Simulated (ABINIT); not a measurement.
# Quasiparticle gap of AlP (F-43m) in ABINIT, part 2 of 3

Aim: the G0W0 gap of AlP (F-43m) on LDA, step by step.

ABINIT 10.8.3; LDA and many-body steps on it, plane waves. Known limits of the many-body steps: not at the basis limit; coarse k mesh.

So far. Step 2 (Ground state): The gap is indirect, with the least direct gap 1.56 eV higher.

### Step 3. Bands along the symmetry lines

Level of this step: DFT, LDA, plane waves, norm-conserving pseudopotentials (ABINIT).

The cheap functional maps the bands first; the places of the edges decide which points the dearer methods must see.

Contents of run.abi:

```
acell 3*1.0 Angstrom
rprim 
  -0.000000000000 2.736483713000 2.736483713000
  2.736483713000 -0.000000000000 2.736483713000
  2.736483713000 2.736483713000 -0.000000000000
ntypat 2
znucl 13 15
natom 2
typat 1 2
xred 
  0.000000000000 0.000000000000 0.000000000000
  0.750000000000 0.750000000000 0.750000000000
pp_dirpath "pseudos"
pseudos "Al.upf, P.upf"
ecut 18
iscf -2
irdden 1
kptopt 0
nkpt 50
kpt 
  0.00000000 0.00000000 0.00000000
  -0.06250000 -0.06250000 0.00000000
  -0.12500000 -0.12500000 0.00000000
  -0.18750000 -0.18750000 0.00000000
  -0.25000000 -0.25000000 0.00000000
  -0.31250000 -0.31250000 0.00000000
  -0.37500000 -0.37500000 0.00000000
  -0.43750000 -0.43750000 0.00000000
  -0.50000000 -0.50000000 0.00000000
  -0.48437500 -0.48437500 0.03125000
  -0.46875000 -0.46875000 0.06250000
  -0.45312500 -0.45312500 0.09375000
  -0.43750000 -0.43750000 0.12500000
  -0.42187500 -0.42187500 0.15625000
  -0.40625000 -0.40625000 0.18750000
  -0.39062500 -0.39062500 0.21875000
  -0.37500000 -0.37500000 0.25000000
  -0.37500000 0.00000000 0.37500000
  -0.32812500 0.00000000 0.32812500
  -0.28125000 0.00000000 0.28125000
  -0.23437500 0.00000000 0.23437500
  -0.18750000 0.00000000 0.18750000
  -0.14062500 0.00000000 0.14062500
  -0.09375000 0.00000000 0.09375000
  -0.04687500 0.00000000 0.04687500
  0.00000000 0.00000000 0.00000000
  0.00000000 0.00000000 0.06250000
  0.00000000 0.00000000 0.12500000
  0.00000000 0.00000000 0.18750000
  0.00000000 0.00000000 0.25000000
  0.00000000 0.00000000 0.31250000
  0.00000000 0.00000000 0.37500000
  0.00000000 0.00000000 0.43750000
  0.00000000 0.00000000 0.50000000
  -0.06250000 -0.03125000 0.46875000
  -0.12500000 -0.06250000 0.43750000
  -0.18750000 -0.09375000 0.40625000
  -0.25000000 -0.12500000 0.37500000
  -0.31250000 -0.15625000 0.34375000
  -0.37500000 -0.18750000 0.31250000
  -0.43750000 -0.21875000 0.28125000
  -0.50000000 -0.25000000 0.25000000
  -0.50000000 -0.28125000 0.21875000
  -0.50000000 -0.31250000 0.18750000
  -0.50000000 -0.34375000 0.15625000
  -0.50000000 -0.37500000 0.12500000
  -0.50000000 -0.40625000 0.09375000
  -0.50000000 -0.43750000 0.06250000
  -0.50000000 -0.46875000 0.03125000
  -0.50000000 -0.50000000 0.00000000
istwfk *1
nband 14
nbdbuf 5
tolwfr 1e-07
nstep 50
prtwf 0
prtvol 0
indata_prefix "in"
outdata_prefix "out"
tmpdata_prefix "tmp"
```

Started as:

```sh
$ OMP_NUM_THREADS=1 mpirun -n 8 abinit run.abi > log
```

Numbers of over 12 decimals in the logs are rounded to 6 here.

Log:

```text
.Version 10.8.3 of ABINIT. v10.8.2 released Aug 2026.

 Symmetries : space group F-4 3 m (#216); Bravais cF (face-center cubic)
[... echo of the input left out ...]
== DATASET  1 ==================================================================
-   mpi_nproc: 8, omp_nthreads: 1 (-1 if OMP is not activated)

--- !DatasetInfo
iteration_state: {dtset: 1, }
dimensions: {natom: 2, nkpt: 50, mband: 14, nsppol: 1, nspinor: 1, nspden: 1, mpw: 1036, }
cutoff_energies: {ecut:  18.0, pawecutdg:  -1.0, }
electrons: {nelect:   8.00000000E+00, charge:   0.00000000E+00, occopt:   1.00000000E+00, tsmear:   1.00000000E-02, }

 Real(R)+Recip(G) space primitive vectors, cartesian coordinates (Bohr,Bohr^-1):
 R(1)=  0.0000000  5.1712048  5.1712048  G(1)= -0.0966893  0.0966893  0.0966893
 R(2)=  5.1712048  0.0000000  5.1712048  G(2)=  0.0966893 -0.0966893  0.0966893
 R(3)=  5.1712048  5.1712048  0.0000000  G(3)=  0.0966893  0.0966893 -0.0966893
 Unit cell volume ucvol=  2.7657008E+02 bohr^3
 Angles (23,13,12)=  6.00000000E+01  6.00000000E+01  6.00000000E+01 degrees

 getcut: wavevector=  0.0000  0.0000  0.0000  ngfft=  30  30  30
         ecut(hartree)=     18.000   => boxcut(ratio)=   2.15028

--- Pseudopotential description ------------------------------------------------
- Al Generated using ONCVPSP code by D. R. Hamann
- 13.00000   3.00000  180309                  znucl, zion, pspdat
12 -1012 2 -1 1854                            pspcod,pspxc,lmax,lloc,mmax
     nproj     2     2     2
  pspatm : epsatm=    0.57439143
         --- l  ekb(1:nproj) -->
             0    5.725870    0.726131
             1    6.190420    0.914022
             2   -4.229503   -0.925599
 pspatm: atomic psp has been read  and splines computed

- P Generated using ONCVPSP code by D. R. Hamann
- 15.00000   5.00000  180309                  znucl, zion, pspdat
12 -1012 2 -1 1298                            pspcod,pspxc,lmax,lloc,mmax
     nproj     2     2     2
  pspatm : epsatm=    7.03163270
         --- l  ekb(1:nproj) -->
[...]
pspatm: atomic psp has been read  and splines computed

--------------------------------------------------------------------------------

================================================================================
 prteigrs : about to open file out_EIG
 Non-SCF case, kpt    1 (  0.00000  0.00000  0.00000), residuals and eigenvalues=
  3.65E-08  5.35E-08  3.09E-08  5.02E-08  7.92E-08  5.37E-08  3.26E-08  5.34E-08
  6.20E-08  5.18E-08  2.45E-08  2.65E-08  5.05E-08  3.75E-07
 -2.7364E-01  1.4801E-01  1.4801E-01  1.4801E-01  2.5926E-01  3.1210E-01
  3.1210E-01  3.1210E-01  4.7124E-01  4.7124E-01  5.1273E-01  5.9177E-01
  5.9177E-01  5.9177E-01
 Non-SCF case, kpt    2 ( -0.06250 -0.06250  0.00000), residuals and eigenvalues=
  3.78E-08  1.77E-08  2.31E-08  4.83E-08  6.32E-08  7.72E-08  2.48E-08  9.16E-08
[...]
5.9614E-01  6.0352E-01
 Non-SCF case, kpt    3 ( -0.12500 -0.12500  0.00000), residuals and eigenvalues=
  2.83E-08  8.04E-08  9.81E-09  3.38E-08  1.63E-08  4.33E-08  2.29E-08  6.48E-08
[...]
6.0913E-01  6.2458E-01
[...]
Non-SCF case, kpt   49 ( -0.50000 -0.46875  0.03125), residuals and eigenvalues=
[...]
6.7768E-01  6.9750E-01
 Non-SCF case, kpt   50 ( -0.50000 -0.50000  0.00000), residuals and eigenvalues=
[...]
6.7287E-01  6.9253E-01

--- !ResultsGS
iteration_state: {dtset: 1, }
comment   : Summary of ground state results
lattice_vectors:
- [ -0.0000000,   5.1712048,   5.1712048, ]
- [  5.1712048,  -0.0000000,   5.1712048, ]
- [  5.1712048,   5.1712048,  -0.0000000, ]
lattice_lengths: [   7.31319,    7.31319,    7.31319, ]
lattice_angles: [ 60.000,  60.000,  60.000, ] # degrees, (23, 13, 12)
lattice_volume:   2.7657008E+02
convergence: {deltae:  0.000E+00, res2:  0.000E+00, residm:  9.909E-08, diffor:  0.000E+00, }
etotal    :  -9.36159986E+00
entropy   :   0.00000000E+00
fermie    :   1.48008836E-01
cartesian_stress_tensor: null
pressure_GPa: null
xred      :
- [  0.0000E+00,   0.0000E+00,   0.0000E+00, Al]
- [  7.5000E-01,   7.5000E-01,   7.5000E-01,  P]
cartesian_forces: null
force_length_stats: {min: null, max: null, mean: null, }

 Integrated electronic density in atomic spheres:
 ------------------------------------------------
 Atom  Sphere_radius  Integrated_density
[...]
================================================================================

 ----iterations are completed or convergence reached----

 Mean square residual over all n,k,spin=   52.352E-09; max=  99.091E-09
 reduced coordinates (array xred) for    2 atoms
       0.000000000000      0.000000000000      0.000000000000
       0.750000000000      0.750000000000      0.750000000000

 cartesian coordinates (angstrom) at end:
    1      0.000000     0.000000     0.000000
    2      4.104726     4.104726     4.104726
 length scales=  1.889726125908  1.889726125908  1.889726125908 bohr
              =  1.000000000000  1.000000000000  1.000000000000 angstroms
 prteigrs : about to open file out_EIG
 Eigenvalues (hartree) for nkpt=  50  k points:
 kpt#   1, nband= 14, wtk=  1.00000, kpt=  0.0000  0.0000  0.0000 (reduced coord)
[...]
kpt#   2, nband= 14, wtk=  1.00000, kpt= -0.0625 -0.0625  0.0000 (reduced coord)
[...]
kpt#   3, nband= 14, wtk=  1.00000, kpt= -0.1250 -0.1250  0.0000 (reduced coord)
[...]
kpt#  49, nband= 14, wtk=  1.00000, kpt= -0.5000 -0.4687  0.0313 (reduced coord)
  -0.18771   -0.04752    0.06898    0.06932    0.20470    0.23692    0.53645    0.54342
   0.56145    0.58511    0.60232    0.62609    0.67768    0.69750
 kpt#  50, nband= 14, wtk=  1.00000, kpt= -0.5000 -0.5000  0.0000 (reduced coord)
  -0.18777   -0.04794    0.07066    0.07066    0.20179    0.23395    0.54557    0.54557
   0.57880    0.58748    0.58748    0.61874    0.67287    0.69253

== END DATASET(S) ==============================================================
================================================================================

 -outvars: echo values of variables after computation  --------
            nband          14
             nkpt          50
          spgroup         216
 [... the other variables as echoed above ...]

 Calculation completed.
```

Wall time 3.3 s (8 MPI ranks of AMD EPYC 7B13 (Zen 3), shared host); peak memory 0.49 GiB; 25 s of CPU time.

Numbers from this step:

| Item | Value |
| --- | --- |
| gap | 1.463 eV |
| k of the valence top | 0, 0, 0 |
| k of the conduction bottom | -0.5, -0.5, 0 |
| least direct gap | 3.027 eV |

The gap is 1.463 eV, as in the run before at this level.

Electronic bands along the path, in eV, zero at the top of the highest filled band; v1 is the highest filled band, c1 the lowest empty one:

```csv
point,v4,v3,v2,v1,c1,c2,c3,c4
Γ,-11.47,0.00,0.00,0.00,3.03,4.47,4.47,4.47
halfway,-10.59,-2.92,-1.29,-1.29,2.74,3.95,6.96,6.96
X,-9.14,-5.33,-2.10,-2.10,1.46,2.34,10.82,10.82
halfway,-9.13,-5.25,-2.69,-2.01,1.84,3.08,9.79,10.09
U,-9.17,-5.05,-3.44,-1.74,2.31,4.99,8.33,8.56
jump to K,-9.17,-5.05,-3.44,-1.74,2.31,4.99,8.33,8.56
halfway,-10.51,-3.46,-1.96,-0.42,4.15,5.11,5.40,6.04
Γ,-11.47,0.00,0.00,0.00,3.03,4.47,4.47,4.47
halfway,-10.82,-3.20,-0.44,-0.44,3.14,5.05,5.05,6.72
L,-9.80,-5.55,-0.76,-0.76,2.63,4.74,4.74,8.06
halfway,-9.49,-5.19,-2.61,-1.49,3.84,4.40,6.77,7.56
W,-9.09,-4.94,-3.18,-2.83,4.23,5.80,6.02,6.23
halfway,-9.11,-5.17,-2.66,-2.51,2.55,3.46,8.49,8.86
X,-9.14,-5.33,-2.10,-2.10,1.46,2.34,10.82,10.82
```

The electronic bands as a text plot (rows in eV, shown from -8.0 to 7.0 only):

```
    6.7 |    +++            ++              +         ++++ +
    6.1 |    +             +  +++++        +         +   ++
    5.5 |  ++                 +++  ++               +    + +
    4.8 | +               +     ++++++  ++++++++++++   ++   +
    4.2 |+++++++         +      ++++++++            ++++++++
    3.6 | ++++  ++      +   ++++   +++  ++++        +++     ++
    2.9 |+    ++  +    +   +          ++    +++++ ++          ++
    2.3 |       ++ ++++  ++                      +           ++ +
    1.7 |         +++++++                                      ++
    1.1 |
    0.4 |
   -0.2 |****                   *************
   -0.8 |    *              ****   ***       ********
   -1.4 |  ** ****        **     ****    **         ***
   -2.1 |    *    ********      *          *         * **      **
   -2.7 |     **       **     ** **                   *  ******
   -3.3 |                *****  *           *          ******
   -3.9 |       **            **             **
   -4.6 |         *         **                 *
   -5.2 |          *********                    *   *************
   -5.8 |                                        ***
   -6.4 |
   -7.1 |
   -7.7 |
         Γ           X  U|K            Γ         L        W     X
```

### Step 4. Empty states on the mesh, 4×4×4 mesh, 166 bands

The sums over transitions need many empty states on a uniform mesh; this step solves for them.

Contents of run.abi:

```
acell 3*1.0 Angstrom
rprim 
  -0.000000000000 2.736483713000 2.736483713000
  2.736483713000 -0.000000000000 2.736483713000
  2.736483713000 2.736483713000 -0.000000000000
ntypat 2
znucl 13 15
natom 2
typat 1 2
xred 
  0.000000000000 0.000000000000 0.000000000000
  0.750000000000 0.750000000000 0.750000000000
pp_dirpath "pseudos"
pseudos "Al.upf, P.upf"
ecut 18
ngkpt 4 4 4
nshiftk 1
shiftk 0 0 0
kptopt 1
chksymbreak 0
irdden 1
istwfk *1
nband 166
prtvol 0
optdriver 6
gwr_task "HDIAGO"
paral_kgb 0
occopt 1
indata_prefix "in"
outdata_prefix "out"
tmpdata_prefix "tmp"
```

Log:

```text
[banner, memory and clock lines left out]
.Version 10.8.3 of ABINIT. v10.8.2 released Aug 2026.

 Symmetries : space group F-4 3 m (#216); Bravais cF (face-center cubic)
[... echo of the input left out ...]
== DATASET  1 ==================================================================
-   mpi_nproc: 8, omp_nthreads: 1 (-1 if OMP is not activated)

--- !DatasetInfo
iteration_state: {dtset: 1, }
dimensions: {natom: 2, nkpt: 8, mband: 166, nsppol: 1, nspinor: 1, nspden: 1, mpw: 1036, }
cutoff_energies: {ecut:  18.0, pawecutdg:  -1.0, }
electrons: {nelect:   8.00000000E+00, charge:   0.00000000E+00, occopt:   1.00000000E+00, tsmear:   1.00000000E-02, }

.Using double precision arithmetic; gwpc =  8

- Reading GS density from: in_DEN

--- Pseudopotential description ------------------------------------------------
- Al Generated using ONCVPSP code by D. R. Hamann
- 13.00000   3.00000  180309                  znucl, zion, pspdat
12 -1012 2 -1 1854                            pspcod,pspxc,lmax,lloc,mmax
     nproj     2     2     2
  pspatm : epsatm=    0.57439143
         --- l  ekb(1:nproj) -->
             0    5.725870    0.726131
             1    6.190420    0.914022
             2   -4.229503   -0.925599
 pspatm: atomic psp has been read  and splines computed

- P Generated using ONCVPSP code by D. R. Hamann
- 15.00000   5.00000  180309                  znucl, zion, pspdat
12 -1012 2 -1 1298                            pspcod,pspxc,lmax,lloc,mmax
     nproj     2     2     2
  pspatm : epsatm=    7.03163270
         --- l  ekb(1:nproj) -->
             0    6.795192    1.078292
             1    3.452929    0.907117
             2   -3.024864   -0.802189
 pspatm: atomic psp has been read  and splines computed

   6.08481930E+01                                ecore*ucvol(ha*bohr**3)

 Total charge density [el/Bohr^3]
)     Maximum=    1.2375E-01  at reduced coord.    0.8000    0.8333    0.8333
)     Minimum=    1.3567E-03  at reduced coord.    0.0000    0.0000    0.0000
   Integrated=    8.0000E+00

 === KS gaps after direct diagonalization ===
 Indirect band gap semiconductor
 Fundamental gap:     1.463 (eV)
   VBM:     4.028 (eV) at k: [ 0.0000E+00,  0.0000E+00,  0.0000E+00]
   CBM:     5.491 (eV) at k: [ 5.0000E-01,  5.0000E-01,  0.0000E+00]
 Direct gap:         3.027 (eV) at k: [ 0.0000E+00,  0.0000E+00,  0.0000E+00]

== END DATASET(S) ==============================================================

 -outvars: echo values of variables after computation  --------
           etotal      0.0000000000E+00
            nband         166
             nkpt           8
          spgroup         216
 [... the other variables as echoed above ...]

 Calculation completed.
```

Wall time 3.2 s (8 MPI ranks); peak memory 0.78 GiB.

Numbers from this step:

```yaml
gap: 1.463 eV
k_of_the_valence_top: 0, 0, 0
k_of_the_conduction_bottom: 0.5, 0.5, 0
least_direct_gap: 3.027 eV
k_points_computed: 8
lowest_point_of_the_top_converged_band_above_the_valence_top: 125.7928 eV
```

On this mesh the gap is 1.463 eV.

### Step 5. Screening, 4×4×4 mesh, 158 bands, screening to 264 eV

The RPA dielectric matrix is built and inverted for each q.

This step: RPA screening on LDA, plane waves, norm-conserving pseudopotentials.

run.abi, as its differences from that of step 4:

```diff
@@ -20,10 +20,11 @@
 chksymbreak 0
-irdden 1
 istwfk *1
-nband 166
-prtvol 0
-optdriver 6
-gwr_task "HDIAGO"
-paral_kgb 0
 occopt 1
+irdwfk 1
+optdriver 3
+nband 158
+ecuteps 9.7
+inclvkb 2
+awtr 1
+symchi 1
 indata_prefix "in"
```

Log:

```text
.Version 10.8.3 of ABINIT. v10.8.2 released Aug 2026.

 Symmetries : space group F-4 3 m (#216); Bravais cF (face-center cubic)
[... echo of the input left out ...]
== DATASET  1 ==================================================================
-   mpi_nproc: 8, omp_nthreads: 1 (-1 if OMP is not activated)

--- !DatasetInfo
iteration_state: {dtset: 1, }
dimensions: {natom: 2, nkpt: 8, mband: 158, nsppol: 1, nspinor: 1, nspden: 1, mpw: 1036, }
cutoff_energies: {ecut:  18.0, pawecutdg:  -1.0, }
electrons: {nelect:   8.00000000E+00, charge:   0.00000000E+00, occopt:   1.00000000E+00, tsmear:   1.00000000E-02, }

 SCREENING: Calculation of the susceptibility and dielectric matrices

 Based on a program developped by R.W. Godby, V. Olevano, G. Onida, and L. Reining.
 Incorporated in ABINIT by V. Olevano, G.-M. Rignanese, and M. Torrent.
.Using double precision arithmetic ; gwpc =  8

[... cell and pseudopotentials left out ...]
--------------------------------------------------------------------------------

 ==== K-mesh for the wavefunctions ====
 Number of points in the irreducible wedge :     8
[... list of points left out ...]
 Together with 24 symmetry operations and time-reversal symmetry
 yields    64 points in the full Brillouin Zone.

 ==== Q-mesh for the screening function ====
 Number of points in the irreducible wedge :     8
[... list of points left out ...]
 Together with 24 symmetry operations and time-reversal symmetry
 yields    64 points in the full Brillouin Zone.

 setmesh: FFT mesh size selected  =    25x   25x   25
          total number of points  =        15625

 vcoul_init : cutoff-mode = AUXILIARY_FUNCTION
 q-points for optical limit:   1
     1)      0.000010    0.000020    0.000030

- screening: taking advantage of time-reversal symmetry
- Maximum band index for partially occupied states nbvw = 4
- Remaining bands to be divided among processors   nbcw = 154
- Number of bands treated by each node ~19

 Number of electrons calculated from density =    8.0000; Expected =    8.0000
 average of density, n =  0.028926
 r_s =    2.0209
 omega_plasma =   16.4058 [eV]

 calculating chi0 at frequencies [eV] :
  1    0.000000E+00    0.000000E+00
  2    0.000000E+00    1.640582E+01

--------------------------------------------------------------------------------
  q-point number  1        q = ( 0.000000, 0.000000, 0.000000) [r.l.u.]
--------------------------------------------------------------------------------
[... chi0 elements left out ...]
 For q-point:  0.000010 0.000020 0.000030
  dielectric constant =  11.5665
  dielectric constant without local fields =  13.1259

  Average fulfillment of the sum rule on Im[epsilon] for q-point    1 :     91.62  [%]
[... wings left out ...]
  q-point number  2        q = ( 0.250000, 0.000000, 0.000000) [r.l.u.]
--------------------------------------------------------------------------------
[... chi0 elements left out ...]
  Average fulfillment of the sum rule on Im[epsilon] for q-point    2 :     93.13  [%]

 [... 6 further q-points ...]
```

Run time: 7.8 s. Hardware: 8 MPI ranks; peak memory 1 GiB; 61 s of CPU time.

Numbers from this step:

```
ε∞ with local fields, on this mesh, along the program's q direction : 11.57
the same without local fields                                       : 13.13
plasma frequency                                                    : 16.41 eV
plane waves in the screening matrix                                 : 411
```

Local fields lower ε∞ by 12 %. On a Γ-centred mesh this coarse the value itself is usually too large, while a short band sum pulls it down.

(Part 2 of 3 ends here.)

[Paths, hosts, dates, memory and timing lines, banners, echoed tables and standing remarks are left out of the program output.]

[Logs are printed without paths, hosts, clocks, repeated set-up lines and the standing remarks that a program may print on its own settings, such as how far it seeks lower states.]

[Runs of the session that timed out or met a known fault of the program may be left out.]

[Hosts, paths, dates, database ids (printed as entryN), source tags and the programs' standing remarks are cut or masked in the printed files.]

[G0W0 gaps are taken among the corrected bands and points alone; a level outside them can change the order at an edge.]

[Where the unnamed code stands beside ABINIT at settings called matched, ABINIT's density can come from a denser mesh and the files from another edition; pairs whose starting gaps differed by over 0.03 eV were left out, so agreement reads better than it is.]
